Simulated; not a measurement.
# A ladder of settings on Cu3Au-type CuAu3, size series (48 atoms), part 2 of 2

One fixed geometry of Cu3Au-type CuAu3, size series (48 atoms) is solved on a ladder of settings. A setting counts as converged where the r.m.s. difference of forces stays under 1 % of the r.m.s. force.

Kohn-Sham DFT, PBE, PAW (set soft_2, large core), plane waves.

The cell: 12 Cu and 36 Au. Spin–orbit coupling is left out.

So far. Step 3 (Γ point alone): Forces differ from the reference by 90 meV/Å r.m.s., 11 % of their size, far over a tolerance of 1 %; the energy by +30 meV/atom and the pressure by -0.040 GPa. The setting is coarser than the default on purpose. Step 4 (Support functions medium): Forces differ from the reference by 2.5 meV/Å r.m.s., 0.30 % of their size, well within a tolerance of 1 %; the energy by -3.1 meV/atom.

## (5) Cutoff 300 eV

The basis is cut, and this run measures the price in accuracy. It goes from 420 to 300 eV.

This step: Kohn-Sham DFT, PBE, PAW (set soft_2, large core), plane waves.

File input.yaml:

```yaml
crystal:
  lattice:
    - [7.96, 0.0, 0.0]
    - [0.0, 7.96, 0.0]
    - [0.0, 0.0, 11.94]
  atoms:
    [... the 48 atom lines of step 2 ...]
kpoints:
  mp_grid: { grid: [3, 3, 2] }
hamiltonian:
  xc: pbe
  pseudopotentials: { kind: paw, core: large }
scf:
  occupations: { method: fermi_dirac, width: 0.1 }
output:
  forces: true
  stress: true
  populations: intrinsic
  dos:
    method: { smearing: { sigma: 0.1 } }
    de: 0.1
    projected: { site_lists: { Au: [Au], Cu: [Cu] } }
  eigenvalues: true
basis:
  ecutwfc: "300 eV"
```

Launch:

```sh
dft run input.yaml --threads 4 --pin off --max-ram 8192MiB --backend cpu --events-out ev --progress --plain --runs-dir out
```

Numbers of over 12 decimals in the logs are rounded to 6 here.

The program printed:

```text
Warning: basis.ecutwfc = 300 eV is below the records' recommended 420 eV, and the density's cutoff is lower with it unless basis.ecutrho_ratio is high enough to keep the records' density cutoff: compare with a run at a higher cutoff
[...]
Crystal: 48 atoms, lattice volume = 756.538 Å³
Basis set: ecut = 300 eV, 8913 PW (Γ), exchange–correlation on 90×90×144 points (8 copies of the dense FFT grid, shifted against one another)
Bands: 375, of which v1, the nominal top of the filled ones, is band 312 counted from 1 (311 counted from 0)
Symmetry: 1 space group operations
[...]
k-points: 10 of 18 (time reversal used)
[...]
SCF iter   1: F=—  HF=-461153.179434 eV  |F-HF|=—  |Δ(HF+E_count)|=         —  Δρ=1.34e-1  dr2=1.87e2  ethr=3.10e-3  ⟨swp⟩=5.0  Hψ=14865  notcnv=0  defer=234
[...]
SCF iter  14: F=-461107.214220 eV  HF=-461107.214220 eV  |F-HF|=1.03e-8  |Δ(HF+E_count)|=   1.98e-8  Δρ=7.10e-7  dr2=1.23e-8  ethr=1.60e-11  ⟨swp⟩=3.0  Hψ=9884  notcnv=0
SCF 1 converged in 14 iterations: F = -461107.214220 eV  dr2 = 1.23e-8
[...]
SCF converged after 14 iterations
Free energy (F): -461107.214220 eV
[...]
Internal energy: -461106.700455 eV  (E = F + TS)
E sigma→0 (E₀):  -461106.957338 eV
Entropy (-TS):   -0.513765 eV (-10.703 meV/atom)
Fermi energy:    16.154073 eV
[...]
--- Forces (eV/Å), atoms counted from 1 ---
  atom   1  Cu    -0.34320391    -0.17670335    -0.41448054
  atom   2  Au    -1.09536673     0.74981190     0.86178889
  atom   3  Au     0.08453458    -2.54733895    -0.58912678
  atom   4  Au     0.08919016     0.44488036    -1.31773779
  atom   5  Cu     0.91645922     0.99752569     0.72680735
  atom   6  Au    -0.50662869    -0.78662731     0.08268200
  atom   7  Au    -2.28151936     0.98257670     0.00875221
  atom   8  Au    -0.12730289     1.21201796     0.78816828
  atom   9  Cu    -0.16434840    -0.17540204    -0.46703655
  atom  10  Au    -0.50704423     0.97974651     0.23542681
  atom  11  Au     0.91847336    -0.90534905     0.73066319
  atom  12  Au    -0.42498636    -0.40609980    -0.88305277
  atom  13  Cu     0.76148147    -0.50559492     0.16216926
  atom  14  Au     2.03383599    -0.74455491     0.50316797
[...]
atom  47  Au    -0.29055432    -1.58408066    -2.05029078
  atom  48  Au     0.55402317    -0.17215703    -0.33207646
  max |Σ_I F_I| component: 4.60e-6 eV/Å
--- Stress (GPa, compression-positive) ---
       11.712925      -0.404642       0.037539
       -0.404642      12.219012       0.482013
        0.037539       0.482013      11.535961
  P = ⅓ Tr σ = 11.8226 GPa (118.226 kbar)
--- Band table (eV; the first three rows and the last of 10) ---
[...]
--- intrinsic populations: 48 sites ---
  site symbol       q [e]
     0     Cu     18.9599
     1     Au     11.0021
     2     Au     11.0051
[...]
47     Au     11.0196
  spilling = -0.000000 (of n_electrons = 624.000000)
```

Elapsed: 3.2 min, on 4 threads of Arm Neoverse V2, shared host; peak memory 3.9 GiB; 13 min of CPU time.

The program notes that the cutoff lies under the one recommended for these potentials.

Forces differ from the reference by 29 meV/Å r.m.s., 3.4 % of their size, over a tolerance of 1 %; the energy by +128 meV/atom and the pressure by +0.054 GPa. The setting is coarser than the default on purpose.

## (6) The ladder side by side

Differences are against the plane-wave reference (Kohn-Sham DFT, PBE, PAW (set soft_2, large core), plane waves), whose r.m.s. force component is 0.845 eV/Å. Energies are set beside the reference only for runs with its functional, potentials and electron count. The program adds a Pulay correction for the finite basis to its stress, so pressure follows the cutoff otherwise than in a code without one. Times are for 4 threads of Arm Neoverse V2, shared host. The reference's time includes the DOS, ELF and grids, which some other runs skip.

```
                     run  Δ force, r.m.s. (meV/Å)  share of r.m.s. force (%)  Δ energy (meV/atom)  Δ pressure (GPa)  cycles     time  host memory (GiB)
               reference                        -                          -                    -                 -      14  5.1 min                5.6
           Γ point alone                     90.2                       10.7                 30.2           -0.0401      15     13 s                1.1
support functions medium                     2.53                      0.299                -3.14            0.0179      20  9.9 min                2.7
           cutoff 300 eV                     28.9                       3.42                  128            0.0536      14  3.2 min                3.9
```

## (7) What the reference run shows

With the settings judged, the reference run is read for its physics.

Length of the force by element:

```
element  coordination  atoms  mean length of the force (eV/Å)  spread  least  most
     Au           all     36                             1.49   0.625  0.532  3.11
     Cu           all     12                            0.798   0.307  0.399  1.46
```

States in the cell by windows of 1 eV, zero at the Fermi level; the larger projections on atomic orbitals stand beside the total:

```
from (eV)  to (eV)  total  Au d  Cu d  Au s
      -14      -11    0.0   0.0   0.0   0.0
      -11      -10    0.1   0.0   0.0   0.0
      -10       -9    2.8   0.1   0.0   2.2
       -9       -8    6.3   0.7   0.0   4.7
       -8       -7   21.5  12.1   0.4   7.7
       -7       -6   75.0  61.4   2.4   7.6
       -6       -5   70.8  64.1   2.3   3.0
       -5       -4   81.7  70.8   5.8   3.5
       -4       -3   87.9  72.4  11.2   3.0
       -3       -2   81.1  35.9  40.5   1.7
       -2       -1   87.9  30.2  53.1   2.9
       -1        0   13.2   3.2   2.5   3.7
        0        1   11.8   2.7   0.6   4.6
        1        2   13.0   1.8   0.5   4.3
        2        3   11.7   1.1   0.2   4.0
        3        4   15.6   1.1   0.2   5.8
        4        5   16.0   0.7   0.1   3.3
```

The stored curve holds about 528 of the 624 electrons; the rest, give or take the few that broadening carries across the Fermi level, lie in deeper levels below its range.

The levels nearest the highest filled one (over half full), pooled over k-points and spins:

```
level less the highest filled one (eV)  occupation
                               -0.0212        1.42
                               -0.0198        1.41
                               -0.0196        1.41
                               -0.0105        1.37
                               -0.0098        1.37
                                     0        1.33
                                0.0685       0.997
                                 0.111       0.787
                                 0.117       0.761
                                 0.120       0.746
                                 0.127       0.711
                                 0.148       0.621
```

ELF in the ac plane at fractional y = 0.002, with atoms of Cu and Au within 0.2 Å of it. It is the smooth field of the valence electrons, not physical close to the nuclei.

Ten even steps from '0' (0.00) to '9' (0.83), each cell a mean:
```
5421111113673122221113
1112232221222233333211
1223433432112342124321
1234100332112330003321
1234100332112342124321
1223433432111234433211
3212333221232122221123
9421111112695211111127
6311112212574222222124
2112233322222234443211
1123432343212342124321
1123300133212330003321
1123310243212243124321
1112343432111223333211
2111222221232112222112
7311111112684211111136
6311222212463112222136
2122333321121123333222
1234322432111234223422
1233100342111242001432
1234211332111233113422
1123344322111223443321
3322222211221112222112
9621111112673111111125
```
Columns run along a (8.0 Å), rows up along c (11.9 Å). Atoms in or near the plane, at fractional coordinates: Cu at (0.02, 0.01), Au at (0.25, 0.17), Cu at (0.99, 0.33), Au at (0.28, 0.50), Cu at (0.00, 0.67), Au at (0.25, 0.82), Cu at (0.49, 0.99), Au at (0.76, 0.17), Cu at (0.50, 0.33), Au at (0.74, 0.52), Cu at (0.51, 0.66), Au at (0.74, 0.84).

Valence density in the ac plane at fractional y = 0.002, with atoms of Cu and Au within 0.2 Å of it. It is the smooth field of the valence electrons, not physical close to the nuclei.

Ten steps, logarithmic in the rise over the least value, from '0' (0 e/Å³) to '9' (48 e/Å³), each cell a mean:
```
7620000014885100000015
1100000001332011110001
0001233100000123332000
0012444310000134443100
0012444310000123432100
0001233200000011211000
5310000001343100000024
9620000003797300000148
7510000003786200000036
2100011101232111211001
0000233320000123432100
0001344431000134443100
0001344321000023332100
0000122210000001110000
3100000001442000000013
8510000014896200000148
8510000003775100000148
3100111001221000111113
0002333210000012333100
0012444310000023443200
0002343310000013443200
0001122100000001221000
6420000001331000000014
9840000014885100000027
```
Columns run along a (8.0 Å), rows up along c (11.9 Å). Atoms in or near the plane, at fractional coordinates: Cu at (0.02, 0.01), Au at (0.25, 0.17), Cu at (0.99, 0.33), Au at (0.28, 0.50), Cu at (0.00, 0.67), Au at (0.25, 0.82), Cu at (0.49, 0.99), Au at (0.76, 0.17), Cu at (0.50, 0.33), Au at (0.74, 0.52), Cu at (0.51, 0.66), Au at (0.74, 0.84).

## (8) Distances and neighbours

Bonds and neighbours are counted at the geometry of the runs.

Density 17.2 g/cm³, 15.76 Å³ an atom.

g(r), total and by pair (bins of 0.2 Å):

```
r (Å)  total  Au-Au  Au-Cu  Cu-Cu
 2.50   0.36   0.28   0.54   0.00
 2.70   4.07   3.57   5.48   0.00
 2.90   4.59   4.25   5.86   0.00
 3.10   0.51   0.35   0.83   0.00
 3.30   0.00   0.00   0.00   0.00
 3.50   0.00   0.00   0.00   0.00
 3.70   0.17   0.20   0.00   0.88
 3.90   1.21   1.71   0.00   3.88
 4.10   0.91   1.15   0.00   4.29
 4.30   0.09   0.10   0.00   0.47
 4.50   0.10   0.07   0.17   0.00
 4.70   1.65   1.47   2.20   0.00
 4.90   3.66   3.23   4.92   0.00
 5.10   0.92   0.87   1.14   0.00
 5.30   0.10   0.15   0.03   0.14
 5.50   0.95   1.26   0.00   3.98
 5.70   1.13   1.48   0.00   4.78
 5.90   0.21   0.28   0.02   0.61
 6.10   0.83   0.71   1.13   0.00
 6.30   2.30   2.13   2.96   0.00
 6.50   0.67   0.54   0.97   0.00
 6.70   0.24   0.32   0.00   0.92
 6.90   0.62   0.83   0.00   2.46
 7.10   0.31   0.36   0.15   0.84
 7.30   1.83   1.65   2.40   0.00
 7.50   2.97   2.63   3.97   0.00
 7.70   0.53   0.47   0.71   0.00
 7.90   0.49   0.65   0.00   2.05
```

The surroundings of Au40, which bears the longest force, nearest first, numbered as they follow in the input and with coordinates relative to it.

```
atom      x      y      z  distance (Å)     Fx     Fy  Fz (eV/Å)
Au40   0.00   0.00   0.00          0.00  -1.54   0.79       2.59
Au47   0.00  -1.97  -1.65          2.57  -0.27  -1.56      -1.99
Au22   1.84   0.00  -1.85          2.61   1.01   0.19      -0.93
Au35  -0.27   1.98  -1.73          2.64   0.84  -0.35      -1.15
Cu13   1.83  -1.92   0.15          2.66   0.72  -0.48       0.15
Au14   1.70   0.06   2.08          2.68   1.99  -0.71       0.50
Au46  -2.13  -0.15  -1.79          2.79  -0.25   0.68      -0.16
 Cu1   1.96   2.02   0.21          2.82  -0.31  -0.16      -0.38
Au39  -0.06  -1.98   2.12          2.91  -0.84   0.19       0.04
Cu25  -2.21   1.92   0.04          2.93  -0.08  -0.13       0.53
Au27  -0.05   2.00   2.20          2.97  -1.55   0.84      -0.54
Cu37  -2.04  -2.21   0.08          3.01  -0.43   0.90       0.44
Au38  -2.16   0.00   2.16          3.06   1.01   0.57      -0.07
```

## (9) Outcome

```yaml
free_energy_per_atom: -9606.5282 eV/atom
density: 17.24 g/cm³
pressure: 11.77 GPa
r_m_s_force_component: 0.845 eV/Å
wall_time_of_the_4_dft_runs: 18 min
```

**Reading.** No finished run tests a higher cutoff or a denser k-mesh on its own, so convergence there is open, and in a cell without a clear gap sampling can be the largest error. Of the numerical variants, support functions medium (0.30 %) stays within 1 % of the reference; cutoff 300 eV (3.4 %) and Γ point alone (11 %) lie over 1 %. At 48 atoms the run with support functions medium takes roughly 1.9 times the time of plane waves (whose run also made extra analyses, so the like-for-like ratio is larger), in 20 SCF cycles against 14. Differences between support functions and plane waves include what basis error the plane-wave run still has.

58 levels are partly filled, by over 2 % (on the run's k-points), as in a metal.

Caveats: The geometry starts from published positions, was displaced at random and isn't relaxed at this level: its force components are 0.85 eV/Å r.m.s. The pressure of 12 GPa shows the cell to be compressed for this functional.

[Logs are printed without paths, hosts, clocks, repeated set-up lines and the standing remarks that a program may print on its own settings, such as how far it seeks lower states.]

[Hosts, paths, dates, database ids (printed as entryN), source tags and the programs' standing remarks are cut or masked in the printed files.]
